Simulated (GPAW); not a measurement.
# Magnetic state of GdPd3 from several starts

Wanted: the moments of GdPd3 and the energy of each order that was tried.

Calculated with GPAW 26.7.0; PBE with U = 6 eV on Gd f; plane waves with GPAW's PAW setups, scalar-relativistic.

The database entry behind the starting cell differs from later determinations by our own check (about 0.3 % short), so it need not match the best structure at ambient conditions.

**1. Set-up**

Symmetry: Pm-3m, No. 221, cubic system. Conventional cell: a = 4.080 Å, b = 4.080 Å, c = 4.080 Å, α = 90.00°, β = 90.00°, γ = 90.00°. Nearest to Gd lie 12 Pd at 2.88 Å. Pd has 4 Gd at 2.88 Å and 8 Pd at 2.88 Å nearest. Farther neighbours are not listed.

**2. Start 1: ferro +**

The parallel start comes first: it fits the smallest cell, keeps the most symmetry and shows whether parallel moments form. A Hubbard U of customary size acts on the open shell; it was not fitted to this crystal.

The input, order1.py:

```python
import json
import numpy as np
from ase import Atoms
from ase.parallel import paropen, parprint
from gpaw import GPAW

atoms = Atoms(['Gd', 'Pd', 'Pd', 'Pd'],
    cell=[[4.08, 0.0, 0.0],
         [0.0, 4.08, 0.0],
         [0.0, 0.0, 4.08]],
    scaled_positions=[[0.0, 0.0, 0.0],
         [0.0, 0.5, 0.5],
         [0.5, 0.0, 0.5],
         [0.5, 0.5, 0.0]],
    pbc=True,
    magmoms=[7.0, 0.0, 0.0, 0.0])
atoms.calc = GPAW(mode={'name': 'pw', 'ecut': 700},
    xc='PBE',
    kpts={'size': (8, 8, 8), 'gamma': True},
    occupations={'name': 'fermi-dirac', 'width': 0.05},
    convergence={'density': 1e-05, 'energy': 1e-05},
    maxiter=200,
    setups={'Gd': ':f,6.0'},
    symmetry={'tolerance': 1e-4},
    txt='order1.txt')
e = atoms.get_potential_energy(force_consistent=True)
res = {'free_energy': e, 'energy_sigma0': atoms.get_potential_energy(), 'fermi_energy': atoms.calc.get_fermi_level()}
res['moments'] = atoms.get_magnetic_moments().tolist()
res['total'] = atoms.get_magnetic_moment()
parprint('site moments (muB):', np.round(res['moments'], 3))
parprint(f"total moment: {res['total']:.3f} muB")
parprint(f'free energy: {e:.6f} eV')
atoms.calc.write('order1.gpw')
with paropen('results.json', 'w') as f:
    json.dump(res, f)
```

Command:

```bash
OMP_NUM_THREADS=1 mpirun -n 4 gpaw python order1.py > order1.log
```

What it wrote:

```text
site moments (muB): [ 6.944 -0.03  -0.03  -0.03 ]
total moment: 7.025 muB
free energy: -28.479746 eV

--- order1.txt ---
Input parameters:
  mode=PW(ecut=700),
  convergence={'density': 1e-05, 'energy': 1e-05},
  kpts=MonkhorstPack(size=(8, 8, 8), gamma=True),
  maxiter=200,
  occupations=Occupations(name='fermi-dirac', width=0.05),
  setups={'Gd': ':f,6.0'},
  symmetry=Symmetry(tolerance=0.0001),
  xc=XC(name='PBE')

Diagonalizing LCAO Hamiltonian
Converting LCAO to pw mode
    .---------.
   /|         |
  / |         |
 *  |         |
 |Pd|         |
 |  .---------.
 | /  Pd     /
 |/    Pd   /
 Gd--------*

Atoms  # Å, Bohr magnetons
|   | symbol |        x |        y |        z |    initial magnetic moments |
|---|--------|----------|----------|----------|-----------------------------|
| 0 |     Gd | 0.000000 | 0.000000 | 0.000000 | ( 0.0000,  0.0000,  7.0000) |
| 1 |     Pd | 0.000000 | 2.040000 | 2.040000 | ( 0.0000,  0.0000,  0.0000) |
| 2 |     Pd | 2.040000 | 0.000000 | 2.040000 | ( 0.0000,  0.0000,  0.0000) |
| 3 |     Pd | 2.040000 | 2.040000 | 0.000000 | ( 0.0000,  0.0000,  0.0000) |

Unit cell  # Å
| periodic |        x |        y |        z |  lengths |    angles |
|----------|----------|----------|----------|----------|-----------|
|      yes | 4.080000 | 0.000000 | 0.000000 | 4.080000 | 90.000000 |
|      yes | 0.000000 | 4.080000 | 0.000000 | 4.080000 | 90.000000 |
|      yes | 0.000000 | 0.000000 | 4.080000 | 4.080000 | 90.000000 |

Number of symmetries: 48

BZ-sampling:
  Number of BZ points: 512
  Number of IBZ points: 35

  Monkhorst-Pack size: [8, 8, 8]
  Monkhorst-Pack shift: [0.0625, 0.0625, 0.0625]

K-points  # in reciprocal-cell coordinates
|     |                                coordinates |     weight |
|-----|--------------------------------------------|------------|
|   0 | (  0.00000000,   0.00000000,   0.00000000) | 0.00195312 |
|   1 | (  0.12500000,   0.00000000,   0.00000000) | 0.01171875 |
|   2 | (  0.12500000,   0.12500000,   0.00000000) | 0.02343750 |
|   3 | (  0.12500000,   0.12500000,   0.12500000) | 0.01562500 |
|   4 | (  0.25000000,   0.00000000,   0.00000000) | 0.01171875 |
|   5 | (  0.25000000,   0.12500000,   0.00000000) | 0.04687500 |
|   6 | (  0.25000000,   0.12500000,   0.12500000) | 0.04687500 |
|   7 | (  0.25000000,   0.25000000,   0.00000000) | 0.02343750 |
|   8 | (  0.25000000,   0.25000000,   0.12500000) | 0.04687500 |
|   9 | (  0.25000000,   0.25000000,   0.25000000) | 0.01562500 |
| ... |                                            |            |
|  34 | (  0.50000000,   0.50000000,   0.50000000) | 0.00195312 |

Plane wave coefficients: 2897
Cutoff: 700.0 eV

Spin-components: 2 (collinear spins)
Bands:           48
Projectors:      26
Spin-degeneracy: 1
Datatype:        complex128

Parallelization:
  kpt:    4
  domain: 1
  band:   1

Density:
  Valence electrons: 66.0
  Components: 2
  Grid points: [25 25 25]
  Charge: 0.0  # |e|

Potential:
  Grid points: [25 25 25]

species:
  Gd:
    name:    Gadolinium
    Z:       64.0
    valence: 18
    core:    46
    charge:  0.0  # [|e|]
    Hubbard: {U: 6.0,  # eV
              l: 3,
              scale: True}
    compensation charges:
      type: gauss
      rc: 0.35  # [Å]
      lmax: 2
    cutoffs:
      filter: 1.17  # [Å]
      core: 1.83  # [Å]
    projectors
    | kind |    occ | energy [eV] | rcut [Å] |
    |------|--------|-------------|----------|
    |   5s |  2.000 |     -49.740 |    1.164 |
    |   6s |  2.000 |      -4.126 |    1.164 |
    |   5p |  6.000 |     -27.264 |    1.164 |
    |   6p |  0.000 |      -1.333 |    1.164 |
    |   5d |  1.000 |      -2.532 |    1.164 |
    |   4f |  7.000 |      -8.689 |    1.164 |
    |    d |        |      24.679 |    1.164 |
    |    f |        |      18.522 |    1.164 |

    Using partial waves for Gd as LCAO basis

  Pd:
    name:    Palladium
    Z:       46.0
    valence: 16
    core:    30
    charge:  0.0  # [|e|]
    compensation charges:
      type: gauss
      rc: 0.38  # [Å]
      lmax: 2
    cutoffs:
      filter: 2.38  # [Å]
      core: 2.28  # [Å]
    projectors
    | kind |    occ | energy [eV] | rcut [Å] |
    |------|--------|-------------|----------|
    |   5s |  0.000 |      -3.315 |    1.228 |
    |   4p |  6.000 |     -51.209 |    1.360 |
    |   5p |  0.000 |      -0.314 |    1.360 |
    |   4d | 10.000 |      -4.047 |    1.228 |
    |    s |        |      23.896 |    1.228 |
    |    d |        |      23.165 |    1.228 |

    Using partial waves for Pd as LCAO basis

Reference energy: -718384.046079  # eV

eigensolver:
  PPCG
  Converge bands: occupied
  niter=2

density mixing:
  MSR1-Mixer
  Pratt-step length: 0.05
  Maximum mixing coefficient: 0.75
  Old densities: 10
  SVD Regularization: 0.005
  Good broyden scale: 1.0
  Trust region scale: 1.0
  Backstep threshold: 4.0
  History deletion threshold: 6.0
  Fourier metric: weight=20.0, sigma=0.015

occupation numbers:
  Fermi-Dirac:
    width: 0.0500  # eV

poisson solver:
  ecut: 5600.0  # eV

xc functional:
  name: PBE with 2 nearest neighbor stencil

convergence criteria:
- Maximum integral of absolute [dens]ity change: 1e-05 electrons / valence electron
- Maximum [total energy] change in last 3 cyles: 1e-05 eV / valence electron
- Maximum integral of absolute [eigenst]ate change: 4e-08 eV^2 / valence electron
maximum number of iterations: 200

SCF iterations
|iter     |      energy | eigst |  dens |  magmom |
|---------|-------------|-------|-------|---------|
|iter:   1|       0s |  -36.003456 | +0.64 |       |  +6.9942|
|iter:   2|       3s |  -33.915274 | -1.05 | -0.87 |  +6.9977|
|iter:   3|       7s |  -28.496017 | -0.14 | -0.93 |  +6.9785|
|iter:   4|      11s |  -28.505775 | -1.57 | -1.68 |  +7.0201|
|iter:   5|      15s |  -28.469077 | -2.24 | -1.73 |  +7.0332|
|iter:   6|      18s |  -28.473050 | -2.93 | -2.17 |  +7.0405|
|iter:   7|      22s |  -28.473276 | -3.72 | -3.22 |  +7.0328|
|iter:   8|      26s |  -28.473326c| -4.32 | -3.34 |  +7.0268|
|iter:   9|      30s |  -28.473350c| -5.01 | -3.99 |  +7.0255|
|iter:  10|      34s |  -28.473357c| -5.47 | -4.27 |  +7.0249|
|iter:  11|      38s |  -28.473358c| -5.98 | -4.67 |  +7.0253|
|iter:  12|      41s |  -28.473358c| -6.54 | -5.39c|  +7.0254|
|iter:  13|      45s |  -28.473358c| -7.04 | -5.58c|  +7.0254|
|iter:  14|      48s |  -28.473358c| -7.45c| -5.65c|  +7.0254|

Converged in 14 steps
Energy contributions relative to reference atoms: (reference = -718384.046079)

Energy contributions:
  Kinetic:          41.851156
  Coulomb:         -48.752563
  Zero:             -1.089029
  External:          0.000000
  Xc:              -20.476534
  Entropy:          -0.012777
  Spinorbit:         0.000000
  ----------------------------
  Free energy:     -28.479746
  Extrapolated:    -28.473358

dipole moment: (-34.870188, -34.870188, -34.870188)  # |e|*Ang

Total magnetic moment: (0.000000, 0.000000, 7.025402)

Local magnetic moments
|        x |        y |         z |
|----------|----------|-----------|
| 0.000000 | 0.000000 |  6.943639 |  # Gd   0
| 0.000000 | 0.000000 | -0.029881 |  # Pd   1
| 0.000000 | 0.000000 | -0.029881 |  # Pd   2
| 0.000000 | 0.000000 | -0.029881 |  # Pd   3

Fermi level: 10.372
Eigenvalues  # (at kpt = [0.000, 0.000, 0.000])
| band index |      eig [eV] | occ [0-1] |      eig [eV] | occ [0-1] |
|------------|---------------|-----------|---------------|-----------|
|          0 |       -39.352 |     1.000 |       -39.379 |     1.000 |
|        ... |               |           |               |           |
|         23 |         5.972 |     1.000 |         9.414 |     1.000 |
|         24 |         6.036 |     1.000 |         9.414 |     1.000 |
|         25 |         6.036 |     1.000 |         9.882 |     1.000 |
|         26 |         6.036 |     1.000 |        10.364 |     0.535 |
|         27 |         8.108 |     1.000 |        10.364 |     0.535 |
|         28 |         8.108 |     1.000 |        10.364 |     0.535 |
|         29 |         8.108 |     1.000 |        13.897 |     0.000 |
|         30 |         9.422 |     1.000 |        13.897 |     0.000 |
|         31 |         9.422 |     1.000 |        13.897 |     0.000 |
|         32 |         9.906 |     1.000 |        14.442 |     0.000 |
|         33 |        10.390 |     0.407 |        14.442 |     0.000 |
|         34 |        10.390 |     0.407 |        14.759 |     0.000 |
|         35 |        10.390 |     0.407 |        14.759 |     0.000 |
|         36 |        14.008 |     0.000 |        14.759 |     0.000 |
|         37 |        14.008 |     0.000 |        14.929 |     0.000 |
|         38 |        14.251 |     0.000 |        15.653 |     0.000 |
|        ... |               |           |               |           |
|         47 |        23.162 |     0.000 |        22.364 |     0.000 |

No gap
No difference between direct/indirect transitions
```

Run time: 62 s. Hardware: 4 MPI ranks of Intel Xeon Platinum 8259CL at 2.50GHz (Skylake/Cascade Lake), shared host; peak memory 1.1 GiB; 4.1 min of CPU time.

Spin moment in the augmentation sphere by atom:

```tsv
atom	spin moment in the augmentation sphere (μB)
Gd1	6.94
Pd2	-0.03
Pd3	-0.03
Pd4	-0.03
```

Read from the output:

| Item | Value |
| --- | --- |
| magnetization | 7.025 μB |
| final state | ferromagnetic |

After 14 cycles the largest moment stands at 6.94 μB.

**3. Order 2, typed as antiferro q=(0,1/2,1/2) +-**

Another pattern of signs weighs the neighbour shells otherwise.

The cell is doubled to 8 atoms to hold this order. Its mesh is chosen so that both cells sample the same points.

The input, order2.py:

```python
import json
import numpy as np
from ase import Atoms
from ase.parallel import paropen, parprint
from gpaw import GPAW

atoms = Atoms(['Gd', 'Gd', 'Pd', 'Pd', 'Pd', 'Pd', 'Pd', 'Pd'],
    cell=[[4.08, 0.0, 0.0],
         [0.0, 8.16, 0.0],
         [0.0, 4.08, 4.08]],
    scaled_positions=[[0.0, 0.0, 0.0],
         [0.0, 0.5, 0.0],
         [0.0, 0.0, 0.5],
         [0.0, 0.5, 0.5],
         [0.5, 0.75, 0.5],
         [0.5, 0.25, 0.5],
         [0.5, 0.25, 0.0],
         [0.5, 0.75, 0.0]],
    pbc=True,
    magmoms=[7.0, -7.0, 0.0, 0.0, 0.0, 0.0, 0.0, 0.0])
atoms.calc = GPAW(mode={'name': 'pw', 'ecut': 700},
    xc='PBE',
    kpts={'size': (8, 4, 8), 'gamma': True},
    occupations={'name': 'fermi-dirac', 'width': 0.05},
    convergence={'density': 1e-05, 'energy': 1e-05},
    maxiter=200,
    setups={'Gd': ':f,6.0'},
    symmetry={'tolerance': 1e-4},
    txt='order2.txt')
e = atoms.get_potential_energy(force_consistent=True)
res = {'free_energy': e, 'energy_sigma0': atoms.get_potential_energy(), 'fermi_energy': atoms.calc.get_fermi_level()}
res['moments'] = atoms.get_magnetic_moments().tolist()
res['total'] = atoms.get_magnetic_moment()
parprint('site moments (muB):', np.round(res['moments'], 3))
parprint(f"total moment: {res['total']:.3f} muB")
parprint(f'free energy: {e:.6f} eV')
atoms.calc.write('order2.gpw')
with paropen('results.json', 'w') as f:
    json.dump(res, f)
```

Command:

```bash
OMP_NUM_THREADS=1 mpirun -n 4 gpaw python order2.py > order2.log
```

What it wrote:

```text
UserWarning: Initial realspace grid (25,50,36) inconsistent with symmetries.
UserWarning: Initial realspace grid (25,50,36) inconsistent with symmetries.
UserWarning: Initial realspace grid (25,50,36) inconsistent with symmetries.
UserWarning: Initial realspace grid (25,50,36) inconsistent with symmetries.
UserWarning: Using symmetrized grid: (25,50,50).

UserWarning: Using symmetrized grid: (25,50,50).

UserWarning: Using symmetrized grid: (25,50,50).

UserWarning: Using symmetrized grid: (25,50,50).

site moments (muB): [ 6.95 -6.95 -0.   -0.    0.    0.   -0.   -0.  ]
total moment: 0.000 muB
free energy: -56.967149 eV

--- order2.txt ---
Input parameters:
  mode=PW(ecut=700),
  convergence={'density': 1e-05, 'energy': 1e-05},
  kpts=MonkhorstPack(size=(8, 4, 8), gamma=True),
  maxiter=200,
  occupations=Occupations(name='fermi-dirac', width=0.05),
  setups={'Gd': ':f,6.0'},
  symmetry=Symmetry(tolerance=0.0001),
  xc=XC(name='PBE')

Diagonalizing LCAO Hamiltonian
Converting LCAO to pw mode

                 Pd

           Pd
               Pd
        Pd      Pd
         Gd
             Pd

       Gd

Atoms  # Å, Bohr magnetons
|   | symbol |        x |        y |        z |    initial magnetic moments |
|---|--------|----------|----------|----------|-----------------------------|
| 0 |     Gd | 0.000000 | 0.000000 | 0.000000 | ( 0.0000,  0.0000,  7.0000) |
| 1 |     Gd | 0.000000 | 4.080000 | 0.000000 | ( 0.0000,  0.0000, -7.0000) |
| 2 |     Pd | 0.000000 | 2.040000 | 2.040000 | ( 0.0000,  0.0000,  0.0000) |
| 3 |     Pd | 0.000000 | 6.120000 | 2.040000 | ( 0.0000,  0.0000,  0.0000) |
| 4 |     Pd | 2.040000 | 8.160000 | 2.040000 | ( 0.0000,  0.0000,  0.0000) |
| 5 |     Pd | 2.040000 | 4.080000 | 2.040000 | ( 0.0000,  0.0000,  0.0000) |
| 6 |     Pd | 2.040000 | 2.040000 | 0.000000 | ( 0.0000,  0.0000,  0.0000) |
| 7 |     Pd | 2.040000 | 6.120000 | 0.000000 | ( 0.0000,  0.0000,  0.0000) |

Unit cell  # Å
| periodic |        x |        y |        z |  lengths |    angles |
|----------|----------|----------|----------|----------|-----------|
|      yes | 4.080000 | 0.000000 | 0.000000 | 4.080000 | 45.000000 |
|      yes | 0.000000 | 8.160000 | 0.000000 | 8.160000 | 90.000000 |
|      yes | 0.000000 | 4.080000 | 4.080000 | 5.769991 | 90.000000 |

Number of symmetries: 8

BZ-sampling:
  Number of BZ points: 256
  Number of IBZ points: 65

  Monkhorst-Pack size: [8, 4, 8]
  Monkhorst-Pack shift: [0.0625, 0.125, 0.0625]

Plane wave coefficients: 5752
Cutoff: 700.0 eV

Spin-components: 2 (collinear spins)
Bands:           84
Projectors:      52
Spin-degeneracy: 1
Datatype:        complex128

Parallelization:
  kpt:    4
  domain: 1
  band:   1

Density:
  Valence electrons: 132.0
  Components: 2
  Grid points: [25 50 50]
  Charge: 0.0  # |e|

Potential:
  Grid points: [25 50 50]

[... setups left out ...]
Reference energy: -1436768.092159  # eV

eigensolver:
  PPCG
  Converge bands: occupied
  niter=2

density mixing:
  MSR1-Mixer
  Pratt-step length: 0.05
  Maximum mixing coefficient: 0.75
  Old densities: 10
  SVD Regularization: 0.005
  Good broyden scale: 1.0
  Trust region scale: 1.0
  Backstep threshold: 4.0
  History deletion threshold: 6.0
  Fourier metric: weight=20.0, sigma=0.015

occupation numbers:
  Fermi-Dirac:
    width: 0.0500  # eV

poisson solver:
  ecut: 5600.0  # eV

xc functional:
  name: PBE with 2 nearest neighbor stencil

convergence criteria:
- Maximum integral of absolute [dens]ity change: 1e-05 electrons / valence electron
- Maximum [total energy] change in last 3 cyles: 1e-05 eV / valence electron
- Maximum integral of absolute [eigenst]ate change: 4e-08 eV^2 / valence electron
maximum number of iterations: 200

SCF iterations
|iter     |      energy | eigst |  dens |  magmom |
|---------|-------------|-------|-------|---------|
|iter:   1|       0s |  -71.951165 | +0.98 |       |  +0.0000|
|iter:   2|      45s |  -67.805485 | -0.46 | -0.87 |  +0.0000|
|iter:   3|      84s |  -56.954608 | +0.30 | -0.94 |  +0.0000|
|iter:   4|     125s |  -57.021875 | -0.86 | -1.72 |  +0.0000|
|iter:   5|     168s |  -56.941055 | -1.64 | -1.75 |  +0.0000|
|iter:   6|     211s |  -56.955260 | -2.37 | -2.25 |  -0.0000|
|iter:   7|     251s |  -56.956391 | -2.93 | -2.94 |  -0.0000|
|iter:   8|     294s |  -56.956382c| -3.38 | -3.12 |  -0.0000|
|iter:   9|     334s |  -56.956532c| -3.93 | -3.50 |  -0.0000|
|iter:  10|     370s |  -56.956590c| -4.38 | -3.82 |  -0.0000|
|iter:  11|     406s |  -56.956610c| -4.78 | -4.23 |  -0.0000|
|iter:  12|     441s |  -56.956619c| -5.19 | -4.51 |  -0.0000|
|iter:  13|     478s |  -56.956622c| -5.61 | -4.69 |  +0.0000|
|iter:  14|     513s |  -56.956623c| -6.01 | -4.90 |  +0.0000|
|iter:  15|     548s |  -56.956624c| -6.40 | -5.70c|  -0.0000|
|iter:  16|     584s |  -56.956624c| -6.82 | -5.76c|  +0.0000|
|iter:  17|     619s |  -56.956624c| -7.19 | -5.94c|  -0.0000|
|iter:  18|     645s |  -56.956624c| -7.51c| -6.32c|  +0.0000|

Converged in 18 steps
Energy contributions relative to reference atoms: (reference = -1436768.092159)

Energy contributions:
  Kinetic:          83.613455
  Coulomb:         -97.414321
  Zero:             -2.176736
  External:          0.000000
  Xc:              -40.968498
  Entropy:          -0.021050
  Spinorbit:         0.000000
  ----------------------------
  Free energy:     -56.967149
  Extrapolated:    -56.956624

dipole moment: (-69.740269, -139.480474, -69.740201)  # |e|*Ang

Total magnetic moment: (0.000000, 0.000000, 0.000000)

Local magnetic moments
|        x |        y |         z |
|----------|----------|-----------|
| 0.000000 | 0.000000 |  6.950173 |  # Gd   0
| 0.000000 | 0.000000 | -6.950173 |  # Gd   1
| 0.000000 | 0.000000 | -0.000000 |  # Pd   2
| 0.000000 | 0.000000 | -0.000000 |  # Pd   3
| 0.000000 | 0.000000 |  0.000000 |  # Pd   4
| 0.000000 | 0.000000 |  0.000000 |  # Pd   5
| 0.000000 | 0.000000 | -0.000000 |  # Pd   6
| 0.000000 | 0.000000 | -0.000000 |  # Pd   7

Fermi level: 10.369
Eigenvalues  # (at kpt = [0.000, 0.000, 0.000])
| band index |      eig [eV] | occ [0-1] |      eig [eV] | occ [0-1] |
|------------|---------------|-----------|---------------|-----------|
|          0 |       -39.398 |     1.000 |       -39.398 |     1.000 |
|        ... |               |           |               |           |
|         55 |         8.643 |     1.000 |         8.643 |     1.000 |
|         56 |         8.643 |     1.000 |         8.643 |     1.000 |
|         57 |         8.804 |     1.000 |         8.804 |     1.000 |
|         58 |         9.103 |     1.000 |         9.103 |     1.000 |
|         59 |         9.414 |     1.000 |         9.414 |     1.000 |
|         60 |         9.418 |     1.000 |         9.418 |     1.000 |
|         61 |         9.614 |     1.000 |         9.614 |     1.000 |
|         62 |         9.894 |     1.000 |         9.894 |     1.000 |
|         63 |        10.377 |     0.457 |        10.377 |     0.457 |
|         64 |        10.378 |     0.455 |        10.378 |     0.455 |
|         65 |        10.378 |     0.455 |        10.378 |     0.455 |
|         66 |        12.636 |     0.000 |        12.636 |     0.000 |
|         67 |        12.636 |     0.000 |        12.636 |     0.000 |
|         68 |        13.602 |     0.000 |        13.602 |     0.000 |
|         69 |        13.602 |     0.000 |        13.602 |     0.000 |
|         70 |        14.038 |     0.000 |        14.038 |     0.000 |
|        ... |               |           |               |           |
|         83 |        16.831 |     0.000 |        16.831 |     0.000 |

No gap
No difference between direct/indirect transitions
```

It took 12 min on 4 MPI ranks; peak memory 2.7 GiB; 49 min of CPU time.

Spin moment in the augmentation sphere by atom:

```tsv
atom	spin moment in the augmentation sphere (μB)
Gd1	6.95
Gd2	-6.95
Pd3	0.00
Pd4	0.00
Pd5	0.00
Pd6	0.00
Pd7	0.00
Pd8	0.00
```

This step gave:

* magnetization: 0 μB
* final state: antiferromagnetic

It lies 3.83 meV a seeded atom under the first start, and its largest moment is 6.95 μB against 6.94 μB.

(Part 1 of 2 ends here.)

[Logs and program files are shortened in this print: banners, set-up blocks, solver, clock and traceback lines can be left out without a mark of their own.]

[Logs are printed without paths, hosts, clocks, repeated set-up lines and the standing remarks that a program may print on its own settings, such as how far it seeks lower states.]

[Hosts, paths, dates, database ids (printed as entryN), source tags and the programs' standing remarks are cut or masked in the printed files.]

[Where a cell is said to come from a database of computed structures, the database is the Materials Project.]
